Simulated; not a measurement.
## Moving the knobs of a GW run on KNbO3 (Amm2)

Aim: change settings of a G0W0 run on KNbO3 (Amm2) and see what moves.

Method: G0W0 on LDA, plane waves, PAW.

## 1. The starting structure

Symmetry: Amm2, No. 38, orthorhombic system. The conventional cell has a = 3.971 Å, b = 5.697 Å, c = 5.720 Å, α = 90.00°, β = 90.00°, γ = 90.00°. Nearest to K lie 12 O at 2.73 to 2.99 Å. Nb has 6 O at 1.88 to 2.16 Å nearest. O has 2 Nb at 1.99 Å and 4 K at 2.73 to 2.99 Å nearest. O has 2 Nb at 1.88 to 2.16 Å and 4 K at 2.78 to 2.89 Å nearest. Farther neighbours and most contacts between anions are not listed.

Structure file:

```cif
data_structure
_symmetry_space_group_name_H-M 'Amm2'
_symmetry_Int_Tables_number 38
_cell_length_a 3.9710
_cell_length_b 5.6970
_cell_length_c 5.7200
_cell_angle_alpha 90.000
_cell_angle_beta 90.000
_cell_angle_gamma 90.000
_cell_volume 129.40
loop_
_atom_site_label
_atom_site_type_symbol
_atom_site_symmetry_multiplicity
_atom_site_Wyckoff_symbol
_atom_site_fract_x
_atom_site_fract_y
_atom_site_fract_z
_atom_site_occupancy
K1 K 2 b 0.50000 0.50000 0.01090 1
Nb1 Nb 2 a 0.00000 0.50000 0.49975 1
O1 O 2 b 0.50000 0.50000 0.53340 1
O2 O 4 d 0.00000 0.75281 0.78198 1
```

Geometry: measured cell, ions relaxed with LDA. The runs that relaxed it are not among those shown. The default PAW set here is soft_2. Its files were made with PBE.

## 2. The base run: 4×4×4 mesh, 512 empty bands, screening to 230 eV, plasmon pole

Now the one-shot GW correction: screening in the RPA, then the self-energy of the levels asked for.

Input file input.yaml:

```yaml
crystal:
  lattice:
    - [3.971, 0.0, 0.0]
    - [0.0, 2.8485, 2.86]
    - [0.0, -2.8485, 2.86]
  atoms:
    - { symbol: K, position: [0.5, 0.5108966828, 0.5108966828] }
    - { symbol: Nb, position: [0.0, -0.0002492975, -0.0002492975] }
    - { symbol: O, position: [0.5, 0.0333973581, 0.0333973581] }
    - { symbol: O, position: [0.0, 0.5347895256, 0.0291657309] }
    - { symbol: O, position: [0.0, 0.0291657309, 0.5347895256] }
kpoints:
  mp_grid: { grid: [4, 4, 4] }
hamiltonian:
  xc: lda
scf:
  occupations: { method: fixed }
gw:
  n_empty_bands: 512
  ecut_chi: 230.0
  qp_bands: [v2, c2]
  qp_kpoints: band_edges
  screening: { model: godby_needs }
```

Run with:

```console
$ dft run input.yaml --threads 3 --pin off --max-ram 92160MiB --backend cuda --events-out ev --progress --plain --runs-dir out --devices 1 --max-vram 13GiB  # rebuilt from the run's record
```

Numbers of over 12 decimals in the logs are rounded to 6 here.

The log of the run:

```text
GPUs: using 1 of 1 available (devices: 1).
Engine: dft, x86_64-unknown-linux-gnu
Pseudopotentials: kind: paw
Pseudopotential: K, paw, valence charge 9, recommended cutoff 420 eV (normal), K.paw
Pseudopotential: Nb, paw, valence charge 13, recommended cutoff 420 eV (normal), Nb.paw
Pseudopotential: O, paw, valence charge 6, recommended cutoff 420 eV (normal), O.paw
Functional definition: SPW92
  exchange = slater_x
  correlation = pw_c
device memory: the entry about to start is reckoned to put 0.7 GiB on a device that reports 25.6 GiB free (of which the cap on the GPU budget leaves the run 13.0 GiB)
GPU FFT provider: cuFFT
GPU libraries: cuBLAS 13.8.2, cuFFT 12.4.0, cuSOLVER 12.3.4
Crystal: 5 atoms, lattice volume = 64.701 Å³
Basis set: ecut = 420 eV, 1277 PW (Γ)
Bands: 25, of which v1, the nominal top of the filled ones, is band 20 counted from 1 (19 counted from 0)
Symmetry: 4 space group operations
Space group: Amm2 (ITA 38), of the structure as read, at distance tolerance 4.0e-5 Å
k-points: 21 of 64 (time reversal used)
Non-local potential: K, projectors of the file, l = 0: 3, l = 1: 2, l = 2: 2
Non-local potential: Nb, projectors of the file, l = 0: 3, l = 1: 2, l = 2: 2, l = 3: 1
Non-local potential: O, projectors of the file, l = 0: 2, l = 1: 2, l = 2: 1
PAW form: soft (Blöchl's): semilocal exchange-correlation on the pseudo side does not see the compensation charge
PAW frozen core: K, regenerated for the run's functional, and the local potential with it (the file was generated under x = pbe(κ = 0.804, μ = 0.219515), c = pbe(β = 0.066725))
PAW frozen core: Nb, regenerated for the run's functional, and the local potential with it (the file was generated under x = pbe(κ = 0.804, μ = 0.219515), c = pbe(β = 0.066725))
PAW frozen core: O, regenerated for the run's functional, and the local potential with it (the file was generated under x = pbe(κ = 0.804, μ = 0.219515), c = pbe(β = 0.066725))
PAW one-centre angular grid: K, 110 points (default); XC on 64 Gauss nodes
PAW one-centre angular grid: Nb, 590 points (default); XC on 64 Gauss nodes
PAW one-centre angular grid: O, 110 points (default); XC on 64 Gauss nodes
Initial density: superposition of atomic densities (neutral atoms: chi_scale 0, normalization atom), corrected by the library's trained network
Initial wavefunctions: pseudopotential atomic-orbital guess
GPU buffer pool allocated for 19683 grid points (all kernels)
GPU transforms: local potential and band sums: pruned to the plane-wave sphere, on 27×27×27
Functional: x = slater, c = lda
SCF iter   1: F=—  HF=-7610.298980 eV  |F-HF|=—  |Δ(HF+E_count)|=         —  Δρ=1.90e-2  dr2=2.14e-1  ethr=1.77e-3  ⟨swp⟩=4.8  Hψ=2252  notcnv=0  defer=53
[...]
E_kinetic    = 1170.589827
  E_local      = -2408.440180  (includes V_loc(G=0)·N_el)
  E_nonlocal   = 283.706215
  E_hartree    = 811.709590
  E_xc         = -525.600887
  E_vxc        = -656.708810  (∫ρ·V_xc dr)
  E_paw        = -4147.153278  (= ΣΔE_a)
  E_vpaw       = -249.337524  (= ΣTr[D̂ρ^β])
  E_aug_tail   = 0.007424  (compensation charges beyond the density's cutoff)
  E_ewald      = -2796.044160
  E_core_change = 0.973959  (= ΣΔE_core)
  E_smearing   = -0.000000  (= −TS)
  E_closure    = -0.000000  (closes the sum)
  Σ components = -7610.251490   (vs F -7610.251490, Δ=0.00e0)
--- Band table (eV; the first three rows and the last of 21) ---
  k-point 0: bands = [... 16 lower, 6.7235, 6.7293, 6.8913, 7.0212, 9.8340, 10.1812, 10.2696, 13.6689, ... 1 higher]
  k-point 1: bands = [... 16 lower, 6.3131, 6.5257, 6.6930, 6.9770, 10.0442, 11.1570, 11.1754, 13.6926, ... 1 higher]
  k-point 2: bands = [... 16 lower, 5.8703, 6.3029, 6.6689, 6.9486, 10.1088, 12.2096, 12.2590, 13.6788, ... 1 higher]
  k-point 20: bands = [... 16 lower, 4.0744, 7.7422, 7.8445, 7.8692, 13.1390, 13.2374, 13.3905, 16.4029, ... 1 higher]
--- G₀W₀: ω_p = 29.1965 eV, 64 q-points, 512 empty bands' worth ---
  eigenvalues of the whole cell's RPA ε∞ on this k-mesh (on a slab, of 1 + 4πα/V) = 4.9817, 5.3128, 5.5659; static W/v taken at q = 0 is 0.189177
  GN-PPA: 7294508/16763065 pairs with Re ω̃² < 0 across q-mesh
  gw.qp_kpoints: band_edges: 12 of 21 stored k-points solved, in 1 pass; an edge of the gap read off the rows below is read off those points alone
    valence top: of the k-points left out ik 9 came nearest to being solved in a further pass, in band 20 (counted from 1, as in the quasiparticle table): it holds the edge there only if its correction is more favourable than any solved in that band by at least 0.536 eV; those differ by 0.074 eV
    conduction bottom: of the k-points left out ik 14 came nearest to being solved in a further pass, in band 21 (counted from 1, as in the quasiparticle table): it holds the edge there only if its correction is more favourable than any solved in that band by at least 0.524 eV; those differ by 0.256 eV
    ik  band        ε_KS         Σx   Σc(E_QP)       V_xc       Z   E_QP_lin       E_QP  E_QP is
     0    19      6.8913   -25.6497     4.3257   -20.8868  0.7644     6.4530     6.4541  root
     0    20      7.0212   -26.0817     4.3928   -21.2515  0.7646     6.5828     6.5839  root
     0    21      9.8340   -12.8755    -4.7256   -18.6697  0.8058    10.9076    10.9025  root
     0    22     10.1812   -13.6047    -4.5721   -19.2445  0.8018    11.2538    11.2489  root
     1    19      6.6930   -25.3041     3.9635   -20.8977  0.7695     6.2489     6.2501  root
     1    20      6.9770   -26.0221     4.3845   -21.1955  0.7651     6.5338     6.5349  root
     1    21     10.0442   -13.3329    -4.6773   -19.0806  0.8032    11.1197    11.1146  root
     1    22     11.1570   -14.2663    -4.8093   -20.2184  0.7921    12.3058    12.2997  root
[...]
20    19      7.8445   -25.9067     4.4742   -21.0438  0.7571     7.4548     7.4558  root
    20    20      7.8692   -25.9186     4.4714   -21.0599  0.7570     7.4809     7.4819  root
    20    21     13.1390   -14.6197    -5.9656   -21.9099  0.7770    14.4747    14.4636  root
    20    22     13.2374   -14.8420    -5.9615   -22.1625  0.7756    14.6047    14.5964  root
[key lines of the parts left out:]
SCF converged after 8 iterations
Free energy (F): -7610.251490 eV
Fermi energy:    7.869171 eV
```

Elapsed: 36 s, on 1 × NVIDIA H100 80GB HBM3 (shared by 6 runs) with 3 threads of AMD EPYC 7R13 (Zen 3), shared host; peak memory 2.9 GiB.

This step gave:

| Item | Value |
| --- | --- |
| bands summed | 532 |
| plasmon-pole fit frequency | 29.20 eV |
| RPA ε∞ on this mesh (eigenvalues) | 4.982, 5.313, 5.566 |
| plane waves in the screening matrix | 489 |
| q-points in the mesh | 64 |
| G0W0 gap on the mesh | 3.421 eV |
| k of the valence top | -0.5, -0.5, -0.5 |
| k of the conduction bottom | 0, 0, 0 |
| starting gap on the mesh | 1.965 eV |
| Z at the valence top | 0.7570 |
| Z at the conduction bottom | 0.8058 |
| least direct G0W0 gap on the computed points | 4.319 eV |

The gap on the mesh goes from 1.96 eV to 3.42 eV, a correction of +1.46 eV. Between the two edge states, bare exchange in place of the xc potential would open the gap by 10.65 eV, and correlation takes back 9.20 eV.

## 3. Variant: plasmon pole at a typed frequency

Changes to input.yaml since step 2:

```diff
@@ -18,4 +18,4 @@
 gw:
-  n_empty_bands: 512
-  ecut_chi: 230.0
+  n_empty_bands: 146
+  ecut_chi: 100
   qp_bands: [v2, c2]
@@ -23 +23,2 @@
   screening: { model: godby_needs }
+  plasmon_pole_fit_frequency: 15
```

The log of the run:

```text
GPUs: using 1 of 1 available (devices: 1).
[...]
GPU FFT provider: cuFFT
GPU libraries: cuBLAS 13.8.2, cuFFT 12.4.0, cuSOLVER 12.3.4
Crystal: 5 atoms, lattice volume = 64.701 Å³
Basis set: ecut = 420 eV, 1277 PW (Γ)
Bands: 25, of which v1, the nominal top of the filled ones, is band 20 counted from 1 (19 counted from 0)
[... 1 set-up line as in the run before ...]
[...]
k-points: 21 of 64 (time reversal used)
[...]
GPU buffer pool allocated for 19683 grid points (all kernels)
[...]
SCF iter   1: F=—  HF=-7610.298980 eV  |F-HF|=—  |Δ(HF+E_count)|=         —  Δρ=1.90e-2  dr2=2.14e-1  ethr=1.77e-3  ⟨swp⟩=4.8  Hψ=2252  notcnv=0  defer=53
[...]
SCF iter   8: F=-7610.251490 eV  HF=-7610.251490 eV  |F-HF|=1.24e-9  |Δ(HF+E_count)|=   1.42e-9  Δρ=3.79e-6  dr2=8.43e-9  ethr=2.50e-10  ⟨swp⟩=7.3  Hψ=1816  notcnv=0
SCF 1 converged in 8 iterations: F = -7610.251490 eV  dr2 = 8.43e-9
[...]
NSCF: frozen V_eff on 21 k-points, pencils in batches of 32, up to order 100
[...]
NSCF: frozen V_eff on 21 k-points
G₀W₀ screening: q 1/21
[... further progress lines ...]
[...]
SCF converged after 8 iterations
Free energy (F): -7610.251490 eV
[...]
Internal energy: -7610.251490 eV  (E = F + TS)
E sigma→0 (E₀):  -7610.251490 eV
Fermi energy:    7.869171 eV
[...]
--- Band table (eV; the first three rows and the last of 21) ---
  k-point 0: bands = [... 16 lower, 6.7235, 6.7293, 6.8913, 7.0212, 9.8340, 10.1812, 10.2696, 13.6689, ... 1 higher]
  k-point 1: bands = [... 16 lower, 6.3131, 6.5257, 6.6930, 6.9770, 10.0442, 11.1570, 11.1754, 13.6926, ... 1 higher]
  k-point 2: bands = [... 16 lower, 5.8703, 6.3029, 6.6689, 6.9486, 10.1088, 12.2096, 12.2590, 13.6788, ... 1 higher]
  k-point 20: bands = [... 16 lower, 4.0744, 7.7422, 7.8445, 7.8692, 13.1390, 13.2374, 13.3905, 16.4029, ... 1 higher]
--- G₀W₀: ω_p = 15.0000 eV, 64 q-points, 146 empty bands' worth ---
[...]
GN-PPA: 486594/1374437 pairs with Re ω̃² < 0 across q-mesh
[...]
0    19      6.8913   -25.6497     4.6856   -20.8868  0.7461     6.8139     6.8140  root
     0    20      7.0212   -26.0817     4.7580   -21.2515  0.7468     6.9490     6.9491  root
     0    21      9.8340   -12.8755    -4.4346   -18.6697  0.7882    11.2063    11.1936  root
     0    22     10.1812   -13.6047    -4.2777   -19.2445  0.7840    11.5561    11.5433  root
     1    19      6.6930   -25.3041     4.3323   -20.8977  0.7506     6.6188     6.6189  root
     1    20      6.9770   -26.0221     4.7495   -21.1955  0.7473     6.8999     6.8999  root
     1    21     10.0442   -13.3329    -4.3826   -19.0806  0.7855    11.4223    11.4093  root
     1    22     11.1570   -14.2663    -4.5146   -20.2184  0.7727    12.6107    12.5944  root
[...]
20    19      7.8445   -25.9067     4.8236   -21.0438  0.7412     7.8051     7.8051  root
    20    20      7.8692   -25.9186     4.8186   -21.0599  0.7411     7.8290     7.8290  root
    20    21     13.1390   -14.6197    -5.7039   -21.9099  0.7487    14.7511    14.7252  root
    20    22     13.2374   -14.8420    -5.6985   -22.1625  0.7467    14.8846    14.8593  root
```

Elapsed: 12 s, on 1 × NVIDIA H100 80GB HBM3 (shared by 6 runs) with 3 threads; peak memory 1.2 GiB.

The G0W0 gap on the mesh is 3.365 eV.

Against the base:

| setting | base | variant |
| --- | --- | --- |
| empty bands | 512 | 146 |
| screening cutoff (eV) | 230.0 | 100 |
| plasmon pole fit frequency | - | 15 |

| quantity | variant | base |
| --- | --- | --- |
| starting gap on the mesh | 1.965 | 1.965 |
| G0W0 gap on the mesh | 3.365 | 3.421 |
| least direct G0W0 gap on the computed points | 4.244 | 4.319 |
| Z at the valence top | 0.741 | 0.757 |
| Z at the conduction bottom | 0.788 | 0.806 |

## 4. Summary of results

```
base                              : 3.42 eV, 36 s
plasmon pole at a typed frequency : 3.36 eV, 12 s
```

What this shows: Plasmon pole at a typed frequency: the gap moves by −0.06 eV and the time by a factor of 0.34. The variant differs from the base in empty bands, screening cutoff and plasmon pole fit frequency together, so the change can't be laid to one of them. All runs here use a coarse mesh and modest cutoffs; they test settings and are not final values. The 4×4×4 mesh is coarse for this cell (its supercell is 16 Å along the shortest edge). The RPA ε∞ on it, from the LDA start, is 4.98, 5.31 and 5.57; such meshes misread the long-range screening, most where the gap is narrow. The many-body steps are scalar-relativistic: spin-orbit coupling is not in them.

[Paths, hosts, dates, memory and timing lines, banners, echoed tables and standing remarks are left out of the program output.]

[Logs are printed without paths, hosts, clocks, repeated set-up lines and the standing remarks that a program may print on its own settings, such as how far it seeks lower states.]

[Runs of the session that timed out or met a known fault of the program may be left out.]

[Cells called generated may have been cut or substituted from an entry of the Crystallography Open Database or the Materials Project.]

[Hosts, paths, dates, database ids (printed as entryN), source tags and the programs' standing remarks are cut or masked in the printed files.]
